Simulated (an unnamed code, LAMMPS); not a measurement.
# A ladder of settings on ionic liquid ethylammonium Br- at 530 K (144 atoms)

Aim: see how far forces, energy, pressure and gap of ionic liquid ethylammonium Br- at 530 K (144 atoms) move when the settings change, and what each change costs. A setting counts as converged where the r.m.s. difference of forces stays under 1 % of the r.m.s. force.

Method: Kohn-Sham DFT, PBE+D3(BJ), PAW (set soft_2), plane waves, in the unnamed code.

Most raw output is cut from this account.

### Step 1. Starting point

The cell holds 144 atoms: 24 C, 12 N, 96 H and 12 Br. Cell: a = 12.039 Å, b = 12.039 Å, c = 12.039 Å, α = 90.0°, β = 90.0°, γ = 90.0°. 12 ethylammonium, 12 Br- placed at random, at 1.44 g/cm³; overlaps pushed apart, then 10 ps at 700 K with Joung-Cheatham ions (J. Phys. Chem. B 112, 9020 (2008)); MMFF94 bonds, angles, torsions, charges and radii (Halgren, J. Comput. Chem. 17, 490 (1996)) in harmonic and 12-6 forms; charges of ions scaled by 0.8. Snapshot after 30 ps at 530 K and fixed volume.

Before any run, some limits are plain. The network of contacts between molecules at the start is that of the classical potential that made the cell, and needn't be the one that DFT or experiment would give. The density was typed from a rule of thumb and may lie off the real one at this temperature. Only the Γ point is sampled, in a cell whose shortest periodic width is 12 Å.

### Step 2. How the cell was made

A classical potential makes the cell.

This step: classical MD, Joung-Cheatham ions (J. Phys. Chem. B 112, 9020 (2008)); MMFF94 bonds, angles, torsions, charges and radii (Halgren, J. Comput. Chem. 17, 490 (1996)) in harmonic and 12-6 forms; charges of ions scaled by 0.8 (LAMMPS 22 Jul 2025 - Update 4).

Contents of in.lmp:

```
# ionic liquid ethylammonium Br-
units real
atom_style full
boundary p p p
bond_style harmonic
angle_style harmonic
dihedral_style opls
improper_style harmonic
special_bonds lj 0 0 0.5 coul 0 0 0.75
read_data data.lmp
neigh_modify delay 0 every 1 check yes one 4000
comm_modify cutoff 12.0
timestep 0.5
thermo_style custom step time temp pe press density
thermo_modify norm yes
# push overlapping molecules apart
pair_style soft 2.6
pair_coeff * * 0.0
variable a equal ramp(1,60)
fix ad all adapt 1 pair soft a * * v_a
velocity all create 700 387576 mom yes dist gaussian
fix lim all nve/limit 0.03
fix lan all langevin 700 700 50 387577 zero yes
thermo 1000
run 3000 post no
unfix ad
pair_style lj/cut/coul/long 9.0
pair_modify mix arithmetic tail yes
pair_coeff 1 1 0.0678 3.3680   # C
pair_coeff 2 2 0.0721 3.3270   # N
pair_coeff 3 3 0.0216 2.5400   # H
pair_coeff 4 4 0.0100 1.2000   # H
pair_coeff 5 5 0.0270 4.9017   # Br
kspace_style pppm 1.0e-4
# [... 17 lines left out ...]
compute msd all msd com yes
thermo 7500
fix md all nvt temp 530 530 100
run 30000 post no
print "== T530: mean square displacement over the hold $(c_msd[4]:%.2f) A^2"
unfix md
uncompute msd
write_dump all custom T530.dump id type xs ys zs modify sort id
```

Command:

```sh
> lmp -in in.lmp -log none -nocite
```

The input also reads data.lmp (atoms, bonds and types; not printed here).

### Step 3. Plane-wave single point

The first run fixes the reference, at a cutoff of 420 eV.

Contents of input.yaml:

```yaml
crystal:
  lattice:
    - [12.03862, 0.0, 0.0]
    - [0.0, 12.03862, 0.0]
    - [0.0, 0.0, 12.03862]
  atoms:
    - { symbol: C, position: [0.54048, 0.98302, 0.83806] }
    - { symbol: C, position: [0.62062, 0.0793, 0.86666] }
    - { symbol: "N", position: [0.69656, 0.08879, 0.77896] }
    - { symbol: H, position: [0.4756, 0.99025, 0.89478] }
    - { symbol: H, position: [0.57237, 0.89976, 0.85455] }
    - { symbol: H, position: [0.52283, 0.00123, 0.74614] }
    - { symbol: H, position: [0.67553, 0.06156, 0.94396] }
    - { symbol: H, position: [0.58207, 0.16637, 0.87893] }
    - { symbol: H, position: [0.76485, 0.13262, 0.78593] }
    - { symbol: H, position: [0.71652, 0.01224, 0.7525] }
    - { symbol: H, position: [0.6444, 0.12201, 0.71696] }
    - { symbol: C, position: [0.34395, 0.41779, 0.90672] }
    - { symbol: C, position: [0.44595, 0.37977, 0.83697] }
    - { symbol: "N", position: [0.42109, 0.41359, 0.71989] }
    - { symbol: H, position: [0.33823, 0.36283, 0.9806] }
    - { symbol: H, position: [0.26035, 0.40346, 0.86286] }
    - { symbol: H, position: [0.35573, 0.50502, 0.93766] }
    - { symbol: H, position: [0.44971, 0.28924, 0.83015] }
    - { symbol: H, position: [0.52733, 0.42282, 0.85163] }
    - { symbol: H, position: [0.48258, 0.38702, 0.66124] }
    - { symbol: H, position: [0.34426, 0.40793, 0.68316] }
    - { symbol: H, position: [0.42831, 0.49414, 0.73538] }
    - { symbol: C, position: [0.28012, 0.37203, 0.23859] }
    - { symbol: C, position: [0.28448, 0.2725, 0.31184] }
    - { symbol: "N", position: [0.31267, 0.17512, 0.2472] }
    - { symbol: H, position: [0.21173, 0.36815, 0.18412] }
    - { symbol: H, position: [0.36418, 0.3697, 0.1964] }
    - { symbol: H, position: [0.28249, 0.436, 0.30095] }
    - { symbol: H, position: [0.19515, 0.24754, 0.34153] }
    - { symbol: H, position: [0.34679, 0.29507, 0.37569] }
    - { symbol: H, position: [0.3916, 0.16426, 0.22814] }
    - { symbol: H, position: [0.27937, 0.10434, 0.27057] }
    [... 106 atom lines left out ...]
    - { symbol: Br, position: [0.81319, 0.8589, 0.13252] }
    - { symbol: Br, position: [0.79107, 0.40011, 0.79753] }
    - { symbol: Br, position: [0.68036, 0.91967, 0.55346] }
    - { symbol: Br, position: [0.64579, 0.54939, 0.48229] }
    - { symbol: Br, position: [0.45259, 0.70151, 0.75491] }
    - { symbol: Br, position: [0.19127, 0.40564, 0.58989] }
kpoints:
  mp_grid: { grid: [1, 1, 1] }
hamiltonian:
  xc: pbe
  dispersion: d3bj
scf:
  occupations: { method: gaussian, width: 0.025 }
output:
  forces: true
  stress: true
  populations: true
  dos:
    method: { smearing: { sigma: 0.15 } }
    de: 0.1
    projected: { site_lists: { Br: [Br], C: [C], H: [H], "N": ["N"] } }
  eigenvalues: true
  write_density: true
  write_potential: true
  volumetric_format: npy
```

Command:

```sh
> dft run input.yaml --threads 8 --pin off --max-ram 15872MiB --backend cpu --events-out ev --progress --plain --runs-dir out
```

Run time: 9.7 s. Hardware: 8 threads of Arm Neoverse V2, shared host; peak memory 1.9 GiB; 71 s of CPU time.

The program notes that the exchange-correlation potential is rough where the density is thin.

Numbers from this run:

```
free energy                                      : -45592.7021 eV
free energy per atom                             : -316.6160 eV/atom
SCF cycles                                       : 9
pressure                                         : 1.876 GPa
r.m.s. force component                           : 1.223 eV/Å
longest force                                    : 6.798 eV/Å
Fermi energy                                     : 1.496 eV
gap (highest filled to lowest empty level) : 3.436 eV
spilling of the projection                       : 0.01275
```

The r.m.s. force component of 1.2 eV/Å and the pressure of 1.9 GPa set the scale for the differences below.

### Step 4. Cutoff 250 eV

The basis is cut, and this run measures the price in accuracy. It goes from 420 to 250 eV.

input.yaml, the sections that differ from step 3:

```yaml
output:
  forces: true
  stress: true
  populations: true
  dos:
    method: { smearing: { sigma: 0.08 } }
    de: 0.1
    projected: { site_lists: { Br: [Br], C: [C], H: [H], "N": ["N"] } }
  eigenvalues: true
basis:
  ecutwfc: "250 eV"
# crystal, kpoints, hamiltonian, scf: as in step 3
```

The job ended after 5.1 s (8 threads; peak memory 1.1 GiB).

The program notes that the cutoff lies under the one recommended for these potentials.

Forces differ from the reference by 206 meV/Å r.m.s., 17 % of their size, far over a tolerance of 1 %; the energy by +251 meV/atom, the pressure by +0.82 GPa and the gap by -0.018 eV. The setting is coarser than the default on purpose.

### Step 5. Functional PBEsol+D3(BJ)

PBEsol restores the gradient expansion of exchange for slowly varying densities and usually gives shorter bonds in solids than PBE. Besides, the parameters of the dispersion term change with the functional.

This step: Kohn-Sham DFT, PBEsol+D3(BJ), PAW (set soft_2), plane waves (unnamed code).

input.yaml, the sections that differ from step 4:

```yaml
hamiltonian:
  xc: pbesol
  dispersion: d3bj
output:
  forces: true
  stress: true
  populations: true
  dos:
    method: { smearing: { sigma: 0.15 } }
    de: 0.1
    projected: { site_lists: { Br: [Br], C: [C], H: [H], "N": ["N"] } }
  eigenvalues: true
# crystal, kpoints, scf: as in step 4
# basis: removed
```

Wall time 9.2 s (8 threads); peak memory 1.9 GiB.

Forces differ from the reference by 127 meV/Å r.m.s., 10 % of their size; the pressure by -0.19 GPa.

### Step 6. Support functions high

With localised support functions most steps grow linearly with size, though the diagonalisation grows faster unless the density matrix is cut; this run measures error and cost at this size.

This step: Kohn-Sham DFT, PBE+D3(BJ), PAW (set soft_2), localised support functions (high) (unnamed code).

input.yaml, the sections that differ from step 5:

```yaml
hamiltonian:
  xc: pbe
  dispersion: d3bj
scf:
  occupations: { method: gaussian, width: 0.025 }
  eigensolver: { kind: { support_functions: { accuracy: high } } }
  max_iter: 150
output:
  forces: true
  stress: true
  populations: true
  dos:
    method: { smearing: { sigma: 0.08 } }
    de: 0.1
    projected: { site_lists: { Br: [Br], C: [C], H: [H], "N": ["N"] } }
  eigenvalues: true
# crystal, kpoints: as in step 5
```

Wall time 1.7 min (8 threads); peak memory 4.4 GiB; 13 min of CPU time.

The program notes that the band table was not solved further than the SCF left it and it switched symmetry off.

Keys that differ from the reference: support_functions.accuracy = "high" and scf.max_iter = 150.

Forces differ from the reference by 6.8 meV/Å r.m.s., 0.56 % of their size, within a tolerance of 1 %; the energy by -3.6 meV/atom and the pressure by -0.035 GPa. It took 1.7 min and 18 cycles; the reference's time can't be set against it, since the two runs asked for unlike analyses.

### Step 7. Norm-conserving potentials (1240 eV)

Another set of potentials is tried, to see how much of the result hangs on them. Both sets freeze the same number of core electrons. Besides, the cutoff goes from 420 to 1240 eV.

This step: Kohn-Sham DFT, PBE+D3(BJ), norm-conserving pseudopotentials, plane waves (unnamed code).

input.yaml, the sections that differ from step 6:

```yaml
hamiltonian:
  xc: pbe
  dispersion: d3bj
  pseudopotentials: { kind: nc }
scf:
  occupations: { method: gaussian, width: 0.025 }
output:
  forces: true
  stress: true
  populations: true
  dos:
    method: { smearing: { sigma: 0.15 } }
    de: 0.1
    projected: { site_lists: { Br: [Br], C: [C], H: [H], "N": ["N"] } }
  eigenvalues: true
# crystal, kpoints: as in step 6
```

The job ended after 40 s (8 threads; peak memory 7.2 GiB; 5.1 min of CPU time).

Forces differ from the reference by 10 meV/Å r.m.s., 0.85 % of their size; the pressure by -0.032 GPa. It took 40 s and 11 cycles; the reference's time can't be set against it, since the two runs asked for unlike analyses.

### Step 8. What each setting buys

Differences are against the plane-wave reference (Kohn-Sham DFT, PBE+D3(BJ), PAW (set soft_2), plane waves), whose r.m.s. force component is 1.22 eV/Å. Energies are set beside the reference only for runs with its functional, potentials and electron count. The program adds a Pulay correction for the finite basis to its stress, so pressure follows the cutoff otherwise than in a code without one. Times are for 8 threads of Arm Neoverse V2, shared host. The reference's time includes grids, which some other runs skip.

```
                                 run  Δ force, r.m.s. (meV/Å)  share of r.m.s. force (%)  Δ energy (meV/atom)  Δ pressure (GPa)  Δ gap (eV)  cycles     time  host memory (GiB)
                           reference                        -                          -                    -                 -           -       9    9.7 s                1.9
                       cutoff 250 eV                      206                       16.9                  251             0.824     -0.0177       9    5.1 s                1.1
            functional PBEsol+D3(BJ)                      127                       10.4                    -            -0.194     -0.0033       9    9.2 s                1.9
              support functions high                     6.82                      0.558                -3.56           -0.0354     -4.0e-4      18  1.7 min                4.4
norm-conserving potentials (1240 eV)                     10.4                      0.851                    -           -0.0318      0.0025      11     40 s                7.2
```

### Step 9. The reference in detail

With the settings judged, the reference run is read for its physics.

Length of the force by element:

```
element  coordination  atoms  mean length of the force (eV/Å)  spread  least   most
     Br           all     12                            0.353  0.0887  0.219  0.532
      C           all     24                             3.06    1.34   0.73   6.80
      H           all     96                             1.57   0.845  0.356   4.95
      N           all     12                             2.31   0.833   1.12   3.65
```

Löwdin charges by element (they lack the spilled electrons, 0.030 e an atom on average):

```
element  coordination  atoms  mean charge (e)  spread   least    most
     Br           all     12           -0.714  0.0351  -0.750  -0.653
      C           all     24           -0.306   0.159  -0.500  -0.116
      H           all     96            0.254  0.0702   0.156   0.385
      N           all     12           -0.348  0.0222  -0.395  -0.312
```

Density of states as counts of states in windows of 1 eV (from the Fermi level), total and the larger projections:

```
from (eV)  to (eV)  total   H s   C p  Br p   N p  C s
      -14      -13   13.6   2.9   1.5   0.0   2.1  3.0
      -13      -12   18.4   5.2   2.5   0.0   5.4  4.6
      -12      -11   12.4   3.1   1.7   0.0   6.9  0.3
      -11      -10   31.2   7.8   4.6   0.1  16.9  0.8
      -10       -9   10.3   2.4   3.8   0.0   3.6  0.3
       -9       -8   21.9   5.5  10.1   0.1   5.2  0.6
       -8       -7   17.2   5.6   9.3   0.1   1.9  0.0
       -7       -6   37.1  11.5  22.2   0.2   2.2  0.2
       -6       -5   33.5  12.7  18.9   0.3   1.1  0.1
       -5       -4    0.3   0.1   0.2   0.0   0.0  0.0
       -4       -3    5.7   0.2   0.1   5.2   0.2  0.0
       -3       -2   60.1   0.9   0.6  56.9   0.8  0.1
       -2       -1    6.2   0.1   0.0   6.0   0.0  0.0
       -1        1    0.0   0.0   0.0   0.0   0.0  0.0
        1        2    2.0   0.9   0.1   0.0   0.0  0.2
        2        3   12.0   5.0   1.1   0.3   0.3  1.1
        3        4   33.6  12.7   3.4   0.6   1.3  2.4
        4        5   41.7  13.5   5.1   0.5   2.3  2.0
```

Between -23 and -14 eV lie 68 more states.

The levels nearest the highest filled one (over half full), pooled over k-points and spins:

```
level less the highest filled one (eV)  occupation
                                -0.419           2
                                -0.407           2
                                -0.373           2
                                -0.330           2
                                -0.162           2
                                     0           2
                                  3.44           0
                                  4.03           0
                                  4.15           0
                                   4.3           0
                                  4.45           0
                                  4.54           0
```

Electrostatic potential energy in the bc plane at fractional x = 0.205, with atoms of H and N and C and Br within 0.2 Å of it. With pseudopotentials it is smooth inside the atoms' cores, unlike the true potential.

Ten even steps from '0' (-47 eV) to '9' (5 eV), each cell a mean:
```
9940002899999999999986314720068999
9962015999999999999951567720068999
9998889999999999999988899985369999
9999999999999999999999999997369999
9999999999999999999999999999999999
9999866899999999999999999999999998
9987522799999999999999999999999999
9861016899999889999999999999999999
9872016899984114899999999999999999
9998753799960000599999999999999889
9999987899972002799999999999997479
9999999999998778999999999999999899
9999999999999999999999999999999999
9999999999999999999999999999999999
9999999988999999999999999999999999
8999999725899999999988999999999877
4899999877899999999866899999998410
3899999999998999999999999999998300
7999999999986799999999999999999855
9999999999972499999999999999999999
9999999999998899999999999999999999
9999999999999999999999889999999999
9998789999999999999999789999999999
9962015999999999999998657886789999
```
Columns run along b (12.0 Å; values clipped at the 3rd and 97th percentile), rows up along c (12.0 Å). Atoms in or near the plane, at fractional coordinates: H at (0.37, 0.18), H at (0.25, 0.34), N at (0.12, 0.66), H at (0.17, 0.73), C at (0.81, 0.95), H at (0.62, 0.93), H at (0.83, 0.86), Br at (0.13, 0.97), Br at (0.41, 0.59).

(Continued in part 2 of 2.)

[Logs are printed without paths, hosts, clocks, repeated set-up lines and the standing remarks that a program may print on its own settings, such as how far it seeks lower states.]

[Hosts, paths, dates, database ids (printed as entryN), source tags and the programs' standing remarks are cut or masked in the printed files.]

[The MMFF94 radii named for the starting cell were scaled by 0.96; in molecules described by MMFF94, hydrogen bound to N, O or S took a small fixed 12-6 site in their place.]
